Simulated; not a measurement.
**ZnIn2S4 (Fd-3m): how G0W0 depends on its starting point**

One-shot GW is not self-consistent; how far does the start matter for ZnIn2S4 (Fd-3m)?

Calculated with an electronic-structure code; G0W0 on several functionals, plane waves, PAW.

Most raw output is cut from this account.

In doubt: masses and optical values from hybrid runs of this build are listed as unsure (steps 3, 4), which bears on the screening that GW takes from such a start.

**1. The structure**

The structure is cubic, space group Fd-3m (No. 227). Conventional cell: a = 10.590 Å, b = 10.590 Å, c = 10.590 Å, α = 90.00°, β = 90.00°, γ = 90.00°. Zn has 4 S at 2.37 Å nearest. In has 6 S at 2.61 Å nearest. Nearest to S lie 1 Zn at 2.37 Å and 3 In at 2.61 Å. Farther neighbours and most contacts between anions are not listed.

Geometry: measured cell, ions relaxed with LDA. The runs that relaxed it are not among those shown. The default PAW set here is soft_2. Its files were made with PBE.

**2. G0W0 on LDA**

G0W0 replaces the xc potential by the self-energy, built once from these orbitals. Only a window of levels is corrected, while the sums run over the empty bands that the input names.

This step: G0W0 on LDA, plane waves, PAW.

The input, input.yaml:

```yaml
crystal:
  lattice:
    - [0.0, 5.295, 5.295]
    - [5.295, 0.0, 5.295]
    - [5.295, 5.295, 0.0]
  atoms:
    - { symbol: Zn, position: [0.5, 0.5, 0.5] }
    - { symbol: Zn, position: [0.75, 0.75, 0.75] }
    - { symbol: In, position: [0.125, 0.125, 0.125] }
    - { symbol: In, position: [0.625, 0.125, 0.125] }
    - { symbol: In, position: [0.125, 0.125, 0.625] }
    - { symbol: In, position: [0.125, 0.625, 0.125] }
    - { symbol: S, position: [0.3710358026, 0.3710358026, 0.3710358026] }
    - { symbol: S, position: [0.3631074077, 0.8789641974, 0.8789641974] }
    - { symbol: S, position: [0.3710358026, 0.3710358026, 0.8868925923] }
    - { symbol: S, position: [0.8789641974, 0.3631074077, 0.8789641974] }
    - { symbol: S, position: [0.8868925923, 0.3710358026, 0.3710358026] }
    - { symbol: S, position: [0.8789641974, 0.8789641974, 0.8789641974] }
    - { symbol: S, position: [0.3710358026, 0.8868925923, 0.3710358026] }
    - { symbol: S, position: [0.8789641974, 0.8789641974, 0.3631074077] }
kpoints:
  mp_grid: { grid: [2, 2, 2] }
hamiltonian:
  xc: lda
scf:
  occupations: { method: fixed }
gw:
  n_empty_bands: 999
  ecut_chi: 130.0
  qp_bands: [v4, c4]
  qp_kpoints: band_edges
  screening: { model: contour_deformation }
```

Started as:

```console
$ dft run input.yaml --threads 3 --pin off --max-ram 92160MiB --backend cuda --events-out ev --progress --plain --runs-dir out --devices 1 --max-vram 13GiB
```

It took 17 s on 1 × NVIDIA H100 80GB HBM3 (shared by 6 runs) with 3 threads of AMD EPYC 7R13 (Zen 3), shared host; peak memory 2.2 GiB.

Numbers from this step:

```yaml
bands_summed: 1061
rpa_eps_infinity_on_this_mesh_eigenvalues: 13.05, 13.05, 13.05
plane_waves_in_the_screening_matrix: 965
q_points_in_the_mesh: 8
g0w0_gap_on_the_mesh: 2.130 eV
k_of_the_valence_top: 0, 0, -0.5
k_of_the_conduction_bottom: 0, 0, 0
starting_gap_on_the_mesh: 1.124 eV
z_at_the_valence_top: 0.7338
z_at_the_conduction_bottom: 0.7723
least_direct_g0w0_gap_on_the_computed_points: 2.201 eV
```

The gap on the mesh goes from 1.12 eV to 2.13 eV, a correction of +1.01 eV. Between the two edge states, bare exchange in place of the xc potential would open the gap by 7.44 eV, and correlation takes back 6.43 eV.

**3. G0W0 on HSE06**

One-shot GW remembers its start. Another functional's orbitals and levels show by how much.

This step: G0W0 on HSE06, plane waves, PAW.

Changes to input.yaml since step 2:

```diff
@@ -23,3 +23,3 @@
 hamiltonian:
-  xc: lda
+  xc: hse06
 scf:
```

The job ended after 77 s (1 × NVIDIA H100 80GB HBM3 (shared by 6 runs) with 3 threads; peak memory 2.3 GiB; 93 s of CPU time).

This step gave:

```
bands summed                                 : 1061
RPA ε∞ on this mesh (eigenvalues)            : 6.658, 6.658, 6.658
plane waves in the screening matrix          : 965
q-points in the mesh                         : 8
G0W0 gap on the mesh                         : 2.844 eV
k of the valence top                         : 0, 0, -0.5
k of the conduction bottom                   : 0, 0, 0
starting gap on the mesh                     : 2.524 eV
Z at the valence top                         : 0.7785
Z at the conduction bottom                   : 0.8115
least direct G0W0 gap on the computed points : 2.924 eV
```

Against the run with 2×2×2 mesh, 999 empty bands, screening to 130 eV on LDA, the gap moves by +0.71 eV, while the start moved by +1.40 eV.

**4. G0W0 on PBE0**

This step: G0W0 on PBE0, plane waves, PAW.

Changes to input.yaml since step 3:

```diff
@@ -23,3 +23,3 @@
 hamiltonian:
-  xc: hse06
+  xc: pbe0
 scf:
```

Wall time 70 s (1 × NVIDIA H100 80GB HBM3 (shared by 6 runs) with 3 threads); peak memory 2.3 GiB; 90 s of CPU time.

Numbers from this step:

```
bands summed                                 : 1061
RPA ε∞ on this mesh (eigenvalues)            : 5.905, 5.905, 5.905
plane waves in the screening matrix          : 965
G0W0 gap on the mesh                         : 3.041 eV
k of the valence top                         : 0, 0, -0.5
k of the conduction bottom                   : 0, 0, 0
starting gap on the mesh                     : 3.216 eV
least direct G0W0 gap on the computed points : 3.123 eV
```

Against the run with 2×2×2 mesh, 999 empty bands, screening to 130 eV on HSE06, the gap moves by +0.20 eV, while the start moved by +0.69 eV.

**5. Side by side**

All on the 2×2×2 mesh with 999 empty bands and screening to 130 eV. Times are wall times on 1 × NVIDIA H100 80GB HBM3 (shared by 6 runs) with 3 threads of AMD EPYC 7R13 (Zen 3), shared host, good to a factor of about two.

| start | starting gap (eV) | shift (eV) | G0W0 gap (eV) | RPA ε∞ (harmonic mean) | Z (valence, conduction) | time |
| --- | --- | --- | --- | --- | --- | --- |
| LDA | 1.12 | +1.01 | 2.13 | 13.05 | 0.73, 0.77 | 17 s |
| HSE06 | 2.52 | +0.32 | 2.84 | 6.66 | 0.78, 0.81 | 77 s |
| PBE0 | 3.22 | −0.18 | 3.04 | 5.90 | 0.79, 0.82 | 70 s |

How the two edges are built up, in eV (the quasiparticle level is the starting level plus Σx plus Σc less Vxc):

| run | edge | start | Σx | Σc | Vxc | Z | QP |
| --- | --- | --- | --- | --- | --- | --- | --- |
| LDA | valence top | 6.46 | -19.56 | 2.24 | -16.89 | 0.73 | 6.02 |
| LDA | conduction bottom | 7.58 | -11.10 | -4.19 | -15.87 | 0.77 | 8.15 |
| HSE06 | valence top | 6.04 | -19.44 | 2.05 | -17.17 | 0.78 | 5.82 |
| HSE06 | conduction bottom | 8.56 | -10.44 | -4.04 | -14.57 | 0.81 | 8.66 |
| PBE0 | valence top | 5.66 | -19.45 | 1.94 | -17.56 | 0.79 | 5.71 |
| PBE0 | conduction bottom | 8.88 | -10.43 | -3.96 | -14.26 | 0.82 | 8.75 |

For a hybrid start, Vxc holds its share of exact exchange.

**6. Results**

```
G0W0@LDA     : 2.13 eV (start 1.12 eV)
G0W0@HSE06   : 2.84 eV (start 2.52 eV)
G0W0@PBE0    : 3.04 eV (start 3.22 eV)
known limits : not at the basis limit; no spin-orbit coupling; coarse k mesh
```

What this shows: The starting gaps span 2.09 eV and the G0W0 gaps 0.91 eV. Between LDA and PBE0, 0.91 eV of the 2.09 eV survives, 44 %. PBE0 screens less than LDA (ε∞ 5.90 against 13.05). Of the 0.91 eV by which its G0W0 gap is higher, the correlation part gives +0.53 eV, and exchange with the one-particle terms, which follow the orbitals, +0.38 eV. On PBE0 the correction is negative: that start lies above its own G0W0 value. The smallest correction, −0.18 eV, is on PBE0, the start nearest to reproducing itself. Bands and cutoff are finite, so the gap is not at the basis limit. The miss can reach some tenths of an eV and take either sign; the mesh is an error of its own. The 2×2×2 mesh is coarse for this cell (its supercell is 15 Å along the shortest edge). The RPA ε∞ on it, from the LDA start, is 13.05; such meshes misread the long-range screening, most where the gap is narrow. The program warns that the mesh is coarse for exact exchange, which bears on the hybrid start's gap. The many-body steps are scalar-relativistic: spin-orbit coupling is not in them.

[Paths, hosts, dates, memory and timing lines, banners, echoed tables and standing remarks are left out of the program output.]

[Logs are printed without paths, hosts, clocks, repeated set-up lines and the standing remarks that a program may print on its own settings, such as how far it seeks lower states.]

[Runs of the session that timed out or met a known fault of the program may be left out.]

[Cells called generated may have been cut or substituted from an entry of the Crystallography Open Database or the Materials Project.]

[Hosts, paths, dates, database ids (printed as entryN), source tags and the programs' standing remarks are cut or masked in the printed files.]
